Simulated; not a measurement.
## Band gap of CeO2 (Fm-3m) from density functionals to GW

What gap does each level of theory give for CeO2 (Fm-3m), and in what time?

Method: density functionals, hybrids and G0W0, plane waves, PAW.

**The experiments to reproduce.**

- Gap 3.25 ± 0.05 eV: O 2p to Ce 4f charge-transfer optical gap from Tauc plot; diffuse reflectance, Tauc plot; powder (“Strengths of covalent bonds in LnO2 determined from O K-edge XANES spectra using a Hubbard model”, 2023, pmc:10646950).

- Gap 3.05 ± 0.22 eV: indirect optical gap from Tauc plot; spectroscopic ellipsometry; film (polycrystalline ALD film, about 24 nm, on TiN, about 18% Ce3+) on TiN (“Structural, Chemical and Optical Properties of Cerium Dioxide Film Prepared by Atomic Layer Deposition on TiN and Si Substrates”, 2017, arxiv:1705.04071).

- Gap 3.27 eV: optical gap from UV-vis absorption, direct-gap analysis; UV-vis absorption; powder (synthesised powder, particles about 50-200 nm) (“Observation of Fast Low‐Temperature Oxygen Ion Conduction in CeO2/β"‐Al2O3 Heterostructure”, 2024, pmc:11425223).

- Gap 3.63 ± 0.18 eV: direct optical gap from Tauc plot; spectroscopic ellipsometry; film (polycrystalline ALD film, about 24 nm, on TiN, about 18% Ce3+) on TiN (“Structural, Chemical and Optical Properties of Cerium Dioxide Film Prepared by Atomic Layer Deposition on TiN and Si Substrates”, 2017, arxiv:1705.04071).

- Gap 3.54 ± 0.63 eV: direct optical gap from Tauc plot; spectroscopic ellipsometry; film (polycrystalline ALD film, about 24 nm, on Si, about 22% Ce3+) on Si (“Structural, Chemical and Optical Properties of Cerium Dioxide Film Prepared by Atomic Layer Deposition on TiN and Si Substrates”, 2017, arxiv:1705.04071).

In doubt: the elements are of a kind flagged for part-filled d or f shells, though by formal charges that shell is empty here, so the flag may not apply; the elements are of a kind flagged for part-filled d or f shells, though by formal charges that shell is empty here, so the flag may not apply.

## (1) The starting structure

Symmetry: Fm-3m, No. 225, cubic system. The conventional cell has a = 5.407 Å, b = 5.407 Å, c = 5.407 Å, α = 90.00°, β = 90.00°, γ = 90.00°. Ce has 8 O at 2.34 Å nearest. O has 4 Ce at 2.34 Å nearest. Farther neighbours and most contacts between anions are not listed.

The cell and positions come from the Crystallography Open Database and are kept as given unless a step says otherwise. Spin-orbit coupling is left out unless a step names it.

The logs state that the PAW files were generated under PBE.

## (2) LDA on the 8×8×8 mesh

This step: DFT, LDA, plane waves, PAW; PAW set soft_1.

Contents of input.yaml:

```yaml
crystal:
  lattice:
    - [0.0, 2.70365, 2.70365]
    - [2.70365, 0.0, 2.70365]
    - [2.70365, 2.70365, 0.0]
  atoms:
    - { symbol: Ce, position: [0.0, 0.0, 0.0] }
    - { symbol: O, position: [0.25, 0.25, 0.25] }
    - { symbol: O, position: [0.75, 0.75, 0.75] }
kpoints:
  mp_grid: { grid: [8, 8, 8] }
  band_path:
    path:
      - [0.0, 0.0, 0.0]
      - [0.5, 0.0, 0.5]
      - [0.625, 0.25, 0.625]
      - [0.375, 0.375, 0.75]
      - [0.5, 0.5, 0.5]
      - [0.5, 0.25, 0.75]
      - [0.2625, 0.2625, 0.525]
    npoints: 1
hamiltonian:
  xc: lda
  pseudopotentials: { kind: paw, paw: { folder: soft_1 }, xc_functional: pbe }
scf:
  occupations: { method: fixed }
  n_extra_bands: 5
output:
  eigenvalues: true
  forces: true
  stress: true
```

Command:

```console
$ dft run input.yaml --threads 3 --pin off --max-ram 92160MiB --backend cuda --events-out ev --progress --plain --runs-dir out --devices 1 --max-vram 13GiB
```

Numbers of over 12 decimals in the logs are rounded to 6 here.

Output:

```text
scf.n_extra_bands = 5 over 12 filled bands (N_el = 24.0): the run solves 17 bands
GPUs: using 1 of 1 available (devices: 1).
Engine: dft, x86_64-unknown-linux-gnu
Pseudopotentials: kind: paw
Pseudopotential: Ce, paw, valence charge 12, recommended cutoff 420 eV (normal), soft_1/Ce.paw
Pseudopotential: O, paw, valence charge 6, recommended cutoff 420 eV (normal), soft_1/O.paw
Functional definition: SPW92
  exchange = slater_x
  correlation = pw_c
device memory: the entry about to start is reckoned to put 0.8 GiB on a device that reports 51.2 GiB free (of which the cap on the GPU budget leaves the run 13.0 GiB)
GPU FFT provider: cuFFT
GPU libraries: cuBLAS 13.8.2, cuFFT 12.4.0, cuSOLVER 12.3.4
Crystal: 3 atoms, lattice volume = 39.526 Å³
Basis set: ecut = 420 eV, 749 PW (Γ)
Bands: 17, of which v1, the nominal top of the filled ones, is band 12 counted from 1 (11 counted from 0)
Symmetry: 48 space group operations
Space group: Fm-3m (ITA 225), of the structure as read, at distance tolerance 3.4e-5 Å
k-points: 29 of 512
Non-local potential: Ce, projectors of the file, l = 0: 3, l = 1: 2, l = 2: 2, l = 3: 3
Non-local potential: O, projectors of the file, l = 0: 2, l = 1: 2, l = 2: 1
PAW form: soft (Blöchl's): semilocal exchange-correlation on the pseudo side does not see the compensation charge
PAW frozen core: Ce, regenerated for the run's functional, and the local potential with it (the file was generated under x = pbe(κ = 0.804, μ = 0.219515), c = pbe(β = 0.066725))
PAW frozen core: O, regenerated for the run's functional, and the local potential with it (the file was generated under x = pbe(κ = 0.804, μ = 0.219515), c = pbe(β = 0.066725))
PAW one-centre angular grid: Ce, 590 points (default); XC on 64 Gauss nodes
PAW one-centre angular grid: O, 110 points (default); XC on 64 Gauss nodes
Initial density: superposition of atomic densities (chi_scale 0.1, normalization cell, long waves kept (reshape's long-wave potential 0.00 eV rms))
Initial wavefunctions: pseudopotential atomic-orbital guess
GPU buffer pool allocated for 19683 grid points (all kernels)
GPU transforms: local potential and band sums: pruned to the plane-wave sphere, on 25×25×25
Functional: x = slater, c = lda
SCF iter   1: F=—  HF=-7514.013501 eV  |F-HF|=—  |Δ(HF+E_count)|=         —  Δρ=5.56e-2  dr2=9.89e-1  ethr=3.10e-3  ⟨swp⟩=4.0  Hψ=2097  notcnv=0  defer=48
preconditioner: auto → none  [insulator: Δε(μ)=1.743 eV  Ē_g=10.061 eV  n_scr=14 (ndim 8)  ℏωp=27.7 eV  f_vac=0.000  ε∞_Penn≈8.6]
SCF iter   2: F=—  HF=-7514.137327 eV  |F-HF|=—  |Δ(HF+E_count)|=   1.24e-1  Δρ=6.94e-2  dr2=2.02e0  ethr=3.10e-3  ⟨swp⟩=2.4  Hψ=1081  notcnv=0  defer=30  recentre
SCF iter   3: F=—  HF=-7513.924590 eV  |F-HF|=—  |Δ(HF+E_count)|=   2.13e-1  Δρ=4.73e-2  dr2=9.56e-1  ethr=3.10e-3  ⟨swp⟩=3.7  Hψ=1086  notcnv=0  defer=51
SCF iter   4: F=—  HF=-7513.817804 eV  |F-HF|=—  |Δ(HF+E_count)|=   1.07e-1  Δρ=1.41e-2  dr2=7.14e-2  ethr=3.10e-3  ⟨swp⟩=2.0  Hψ=841  notcnv=0  defer=29
SCF iter   5: F=—  HF=-7513.810752 eV  |F-HF|=—  |Δ(HF+E_count)|=   7.05e-3  Δρ=2.26e-3  dr2=8.95e-4  ethr=2.97e-4  ⟨swp⟩=2.9  Hψ=726  notcnv=0  defer=61
SCF iter   6: F=—  HF=-7513.811295 eV  |F-HF|=—  |Δ(HF+E_count)|=   5.42e-4  Δρ=6.04e-4  dr2=1.05e-4  ethr=3.73e-6  ⟨swp⟩=2.8  Hψ=749  notcnv=0  defer=78
SCF iter   7: F=—  HF=-7513.811254 eV  |F-HF|=—  |Δ(HF+E_count)|=   4.10e-5  Δρ=8.47e-5  dr2=3.09e-6  ethr=4.36e-7  ⟨swp⟩=2.1  Hψ=651  notcnv=0  defer=77
SCF iter   8: F=—  HF=-7513.811250 eV  |F-HF|=—  |Δ(HF+E_count)|=   3.73e-6  Δρ=5.29e-5  dr2=1.47e-6  ethr=1.29e-8  ⟨swp⟩=1.2  Hψ=508  notcnv=0  defer=39
SCF iter   9: F=—  HF=-7513.811250 eV  |F-HF|=—  |Δ(HF+E_count)|=   1.61e-7  Δρ=2.36e-5  dr2=2.69e-7  ethr=6.13e-9  ⟨swp⟩=2.0  Hψ=507  notcnv=0  defer=39
SCF iter  10: F=-7513.811250 eV  HF=-7513.811250 eV  |F-HF|=3.66e-10  |Δ(HF+E_count)|=   3.34e-8  Δρ=8.75e-7  dr2=4.03e-10  ethr=4.17e-10  ⟨swp⟩=9.7  Hψ=2465  notcnv=0
SCF 1 converged in 10 iterations: F = -7513.811250 eV  dr2 = 4.03e-10
[...]
device memory: the entry about to start is reckoned to put 0.7 GiB on a device that reports 43.8 GiB free (of which the cap on the GPU budget leaves the run 13.0 GiB)
NSCF: frozen V_eff on 7 k-points
SCF converged after 10 iterations
Free energy (F): -7513.811250 eV
Harris-Foulkes:  -7513.811250 eV  (|F-HF|=3.66e-10)
Internal energy: -7513.811250 eV  (E = F + TS)
E sigma→0 (E₀):  -7513.811250 eV
Fermi energy:    10.474472 eV
--- Per-component energies (eV) ---
  E_band       = 15.654228
  E_kinetic    = 576.121018
  E_local      = -921.897713  (includes V_loc(G=0)·N_el)
  E_nonlocal   = 210.484183
  E_hartree    = 340.560496
  E_xc         = -289.328419
  E_vxc        = -356.443105  (∫ρ·V_xc dr)
  E_paw        = -5699.764900  (= ΣΔE_a)
  E_vpaw       = -173.732788  (= ΣTr[D̂ρ^β])
  E_aug_tail   = 0.001560  (compensation charges beyond the density's cutoff)
  E_ewald      = -1730.615845
  E_core_change = 0.628369  (= ΣΔE_core)
  E_smearing   = -0.000000  (= −TS)
  E_closure    = -0.000000  (closes the sum)
  Σ components = -7513.811250   (vs F -7513.811250, Δ=0.00e0)
--- Forces (eV/Å), atoms counted from 1 ---
  atom   1  Ce     0.00000000     0.00000000    -0.00000000
  atom   2  O      0.00000000    -0.00000000    -0.00000000
  atom   3  O      0.00000000    -0.00000000     0.00000000
  max |Σ_I F_I| component: 2.31e-17 eV/Å
--- Stress (GPa, compression-positive) ---
       -5.223685      -0.000000      -0.000000
        0.000000      -5.223685       0.000000
       -0.000000      -0.000000      -5.223685
  P = ⅓ Tr σ = -5.2237 GPa (-52.237 kbar)
--- Band table (eV; the first three rows and the last of 29) ---
  k-point 0: bands = [... 8 lower, 6.5375, 9.8311, 9.8311, 9.8311, 12.7127, 12.7127, 12.7127, 13.0008, ... 1 higher]
  k-point 1: bands = [... 8 lower, 6.9415, 9.6853, 9.7734, 9.7734, 12.6975, 12.6975, 12.7141, 13.0204, ... 1 higher]
  k-point 2: bands = [... 8 lower, 7.8861, 9.4305, 9.6692, 9.6692, 12.6496, 12.6496, 12.7175, 12.9194, ... 1 higher]
  k-point 28: bands = [... 8 lower, 9.3995, 9.3995, 9.7159, 9.7867, 12.4727, 12.5951, 12.5951, 12.8355, ... 1 higher]
```

Elapsed: 8.2 s, on 1 × NVIDIA H100 80GB HBM3 (shared by 6 runs) with 3 threads of AMD EPYC 7R13 (Zen 3), shared host; peak memory 0.89 GiB; 5.1 s of CPU time.

This step gave:

```yaml
pressure: -5.224 GPa
gap: 1.911 eV
valence_top_at: k = (0.263, 0.263, 0.525)
conduction_bottom_at: L
least_direct_gap: 2.010 eV
```

Over mesh and listed points the gap is 1.911 eV, from k = (0.263, 0.263, 0.525) to k = (0.500, 0.500, 0.500). The least direct gap found is 2.010 eV, at k = (0.263, 0.263, 0.525). On the 8×8×8 mesh alone the same run gives 1.922 eV, so that mesh misses an edge of LDA: 1.922 − 1.911 = +0.011 eV. The pressure in this cell is -5 GPa; the cell is kept.

## (3) PBE on the 8×8×8 mesh

Levels along a band path and on the mesh show where this functional puts the band edges.

This step: DFT, PBE, plane waves, PAW; PAW set soft_1.

Contents of input.yaml:

```yaml
crystal:
  lattice:
    - [0.0, 2.70365, 2.70365]
    - [2.70365, 0.0, 2.70365]
    - [2.70365, 2.70365, 0.0]
  atoms:
    - { symbol: Ce, position: [0.0, 0.0, 0.0] }
    - { symbol: O, position: [0.25, 0.25, 0.25] }
    - { symbol: O, position: [0.75, 0.75, 0.75] }
kpoints:
  mp_grid: { grid: [8, 8, 8] }
  band_path:
    path:
      - [[0.0, 0.0, 0.0], [0.5, 0.0, 0.5], [0.625, 0.25, 0.625]]
      - [[0.375, 0.375, 0.75], [0.0, 0.0, 0.0], [0.5, 0.5, 0.5], [0.5, 0.25, 0.75], [0.5, 0.0, 0.5]]
    npoints: 10
hamiltonian:
  xc: pbe
  pseudopotentials: { kind: paw, paw: { folder: soft_1 } }
scf:
  occupations: { method: fermi_dirac, width: 0.02 }
  n_extra_bands: 5
output:
  eigenvalues: true
  forces: true
  stress: true
  write_density: true
  write_potential: true
  elf: true
  volumetric_format: npy
```

Output:

```text
[...]
GPUs: using 1 of 1 available (devices: 1).
[...]
GPU FFT provider: cuFFT
GPU libraries: cuBLAS 13.8.2, cuFFT 12.4.0, cuSOLVER 12.3.4
Crystal: 3 atoms, lattice volume = 39.526 Å³
Basis set: ecut = 420 eV, 749 PW (Γ), exchange–correlation on 54×54×54 points (8 copies of the dense FFT grid, shifted against one another)
Bands: 17, of which v1, the nominal top of the filled ones, is band 12 counted from 1 (11 counted from 0)
Symmetry: 48 space group operations
[...]
k-points: 29 of 512
[...]
GPU buffer pool allocated for 19683 grid points (all kernels)
[...]
SCF iter   1: F=—  HF=-7716.061388 eV  |F-HF|=—  |Δ(HF+E_count)|=         —  Δρ=4.82e-2  dr2=6.39e-1  ethr=3.10e-3  ⟨swp⟩=5.0  Hψ=2002  notcnv=0
[...]
SCF iter   8: F=-7716.016164 eV  HF=-7716.016164 eV  |F-HF|=3.73e-11  |Δ(HF+E_count)|=   5.74e-9  Δρ=5.05e-7  dr2=1.07e-10  ethr=3.43e-10  ⟨swp⟩=6.0  Hψ=3073  notcnv=0
SCF 1 converged in 8 iterations: F = -7716.016164 eV  dr2 = 1.07e-10
[...]
NSCF: frozen V_eff on 62 k-points, pencils in batches of 32, up to order 76
SCF converged after 8 iterations
Free energy (F): -7716.016164 eV
[...]
Internal energy: -7716.016164 eV  (E = F + TS)
E sigma→0 (E₀):  -7716.016164 eV
Fermi energy:    11.828168 eV
[...]
--- Stress (GPa, compression-positive) ---
        5.878884      -0.000000       0.000000
        0.000000       5.878884       0.000000
        0.000000      -0.000000       5.878884
  P = ⅓ Tr σ = 5.8789 GPa (58.789 kbar)
--- Band table (eV; the first three rows and the last of 29) ---
  k-point 0: bands = [... 8 lower, 6.9568, 10.2228, 10.2228, 10.2228, 13.1432, 13.1432, 13.1432, 13.3961, ... 1 higher]
  k-point 1: bands = [... 8 lower, 7.3537, 10.0835, 10.1668, 10.1668, 13.1280, 13.1280, 13.1446, 13.4161, ... 1 higher]
  k-point 2: bands = [... 8 lower, 8.2877, 9.8359, 10.0641, 10.0641, 13.0770, 13.0770, 13.1480, 13.3242, ... 1 higher]
  k-point 28: bands = [... 8 lower, 9.7860, 9.7860, 10.0987, 10.1652, 12.8859, 13.0079, 13.0079, 13.2563, ... 1 higher]
```

Wall time 4.9 s (1 × NVIDIA H100 80GB HBM3 (shared by 6 runs) with 3 threads); peak memory 0.93 GiB; 4 s of CPU time.

This step gave:

| Property | Result |
| --- | --- |
| pressure | 5.879 GPa |
| filled bands | 12 |
| gap | 1.958 eV |
| valence top at | k = (0.263, 0.263, 0.525) |
| conduction bottom at | L |
| least direct gap | 2.056 eV |

Over mesh and path the gap is 1.958 eV, from k = (0.263, 0.263, 0.525) to k = (0.500, 0.500, 0.500). The least direct gap found is 2.056 eV, at k = (0.263, 0.263, 0.525). On the 8×8×8 mesh alone the same run gives 1.968 eV, so that mesh misses an edge of PBE: 1.968 − 1.958 = +0.010 eV. The pressure in this cell is 6 GPa; the cell is kept. PBE against LDA: 1.958 − 1.911 = +0.047 eV, with the same mesh, files and cutoff, and both edges at the same k points.

## (4) PBE+SOC on the 8×8×8 mesh

This run has two-component orbitals with spin-orbit coupling.

This step: DFT, PBE with spin-orbit coupling, plane waves, PAW; PAW set soft_1.

input.yaml, the sections that differ from step 3:

```yaml
kpoints:
  mp_grid: { grid: [8, 8, 8] }
  band_path:
    path:
      - [0.0, 0.0, 0.0]
      - [0.5, 0.0, 0.5]
      - [0.625, 0.25, 0.625]
      - [0.375, 0.375, 0.75]
      - [0.5, 0.5, 0.5]
      - [0.5, 0.25, 0.75]
      - [0.2625, 0.2625, 0.525]
    npoints: 1
hamiltonian:
  xc: pbe
  pseudopotentials: { kind: paw_fr, paw: { folder: soft_1 } }
scf:
  occupations: { method: fixed }
  n_extra_bands: 10
magnetization:
  noncollinear: true
  spin_orbit: true
# crystal, output: as in step 3
```

Output:

```text
[...]
GPUs: using 1 of 1 available (devices: 1).
[...]
non-collinear run that drives no moment, with spin-orbit: no starting moment large enough to seed its density (crystal.atoms[].spin), no starting occupations that ask for one, no magnetisation constraint and no magnetic field, so the semilocal B_xc is pinned to zero
[...]
k-point 1: bands = [... 20 lower, 10.1450, 10.1450, 10.1818, 10.1818, 13.0257, 13.0257, 13.1264, 13.1264, ... 6 higher]
  k-point 2: bands = [... 20 lower, 10.0202, 10.0202, 10.0965, 10.0965, 12.9755, 12.9755, 13.0942, 13.0942, ... 6 higher]
  k-point 28: bands = [... 20 lower, 10.0889, 10.0889, 10.1523, 10.1523, 12.7743, 12.7743, 12.9713, 12.9713, ... 6 higher]
[key lines of the parts left out:]
SCF converged after 10 iterations
Magnetization: |M| = 0.0000 μB,  M = (+0.0000, +0.0000, +0.0000) μB
Free energy (F): -7721.929836 eV
Fermi energy:    10.840066 eV
P = ⅓ Tr σ = 5.7901 GPa (57.901 kbar)
```

Wall time 7.5 s (1 × NVIDIA H100 80GB HBM3 (shared by 6 runs) with 3 threads); peak memory 0.97 GiB.

Numbers from this step:

```
pressure             : 5.790 GPa
gap                  : 1.876 eV
valence top at       : k = (0.263, 0.263, 0.525)
conduction bottom at : L
least direct gap     : 1.991 eV
```

Over mesh and listed points the gap is 1.876 eV, from k = (0.263, 0.263, 0.525) to k = (0.500, 0.500, 0.500). The least direct gap found is 1.991 eV, at k = (0.263, 0.263, 0.525). On the 8×8×8 mesh alone the same run gives 1.886 eV, so that mesh misses an edge of PBE+SOC: 1.886 − 1.876 = +0.010 eV. The pressure in this cell is 6 GPa; the cell is kept. PBE+SOC against PBE: 1.876 − 1.958 = −0.082 eV, with the same mesh, set of files (read in its fully relativistic form for the spin-orbit run) and cutoff, and both edges at the same k points. The spin-orbit run sees mesh and listed points alone, so its gap is an upper bound: the coupling can move an edge off these points, and the change over the zone, its sign included where it is small, is not known.

## (5) r2SCAN on the 8×8×8 mesh

r2SCAN is a meta-GGA: it depends on the kinetic-energy density as well as on the density and its gradient.

This step: DFT, r2SCAN, plane waves, PAW; PAW set soft_1.

input.yaml, the sections that differ from step 4:

```yaml
hamiltonian:
  xc: r2scan
  pseudopotentials: { kind: paw, paw: { folder: soft_1 } }
scf:
  occupations: { method: fixed }
  n_extra_bands: 5
output:
  eigenvalues: true
  forces: true
  stress: true
# crystal, kpoints: as in step 4
# magnetization: removed
```

Output:

```text
[...]
GPUs: using 1 of 1 available (devices: 1).
[...]
GPU FFT provider: cuFFT
GPU libraries: cuBLAS 13.8.2, cuFFT 12.4.0, cuSOLVER 12.3.4
Crystal: 3 atoms, lattice volume = 39.526 Å³
Basis set: ecut = 500 eV, 965 PW (Γ), exchange–correlation on 120×120×120 points (64 copies of the dense FFT grid, shifted against one another)
[...]
k-point 0: bands = [... 8 lower, 6.5963, 9.9473, 9.9473, 9.9473, 13.2139, 13.2139, 13.2139, 13.3736, ... 1 higher]
  k-point 1: bands = [... 8 lower, 6.9979, 9.8086, 9.8911, 9.8911, 13.1977, 13.1977, 13.2153, 13.3945, ... 1 higher]
  k-point 2: bands = [... 8 lower, 7.9440, 9.5620, 9.7885, 9.7885, 13.1339, 13.1339, 13.2187, 13.3119, ... 1 higher]
  k-point 28: bands = [... 8 lower, 9.4884, 9.4884, 9.8100, 9.8617, 12.8679, 13.0159, 13.0159, 13.2985, ... 1 higher]
[key lines of the parts left out:]
SCF converged after 11 iterations
Free energy (F): -7732.933020 eV
Fermi energy:    10.574187 eV
P = ⅓ Tr σ = 3.3502 GPa (33.502 kbar)
```

Run time: 5 s. Hardware: 1 × NVIDIA H100 80GB HBM3 (shared by 6 runs) with 3 threads; peak memory 0.93 GiB.

Numbers from this step:

* pressure: 3.350 GPa
* gap: 2.214 eV
* valence top at: k = (0.263, 0.263, 0.525)
* conduction bottom at: L
* least direct gap: 2.330 eV

Over mesh and listed points the gap is 2.214 eV, from k = (0.263, 0.263, 0.525) to k = (0.500, 0.500, 0.500). The least direct gap found is 2.330 eV, at k = (0.263, 0.263, 0.525). On the 8×8×8 mesh alone the same run gives 2.222 eV, so that mesh misses an edge of r2SCAN: 2.222 − 2.214 = +0.008 eV. r2SCAN against PBE: 2.214 − 1.958 = +0.256 eV. The runs also differ in plane-wave cutoff (420 eV and 500 eV), so how much of this comes from the functional alone is not known.

[end of part 1 of 3]

[Paths, hosts, dates, memory and timing lines, banners, echoed tables and standing remarks are left out of the program output.]

[Logs are printed without paths, hosts, clocks, repeated set-up lines and the standing remarks that a program may print on its own settings, such as how far it seeks lower states.]

[Runs of the session that timed out or met a known fault of the program may be left out.]

[Cells called generated may have been cut or substituted from an entry of the Crystallography Open Database or the Materials Project.]

[Hosts, paths, dates, database ids (printed as entryN), source tags and the programs' standing remarks are cut or masked in the printed files.]

[Where an RPA ε∞ is given, it is that of the G0W0 mesh and is not shown converged in it. Names of k-points follow the symmetry that the program found, which can be lower than the space group named. Band edges on a path are those of the sampled points; other points can move an edge, and change direct to indirect where valleys lie close.]

[Hybrid gaps are those of their k-mesh and are not shown converged in it.]
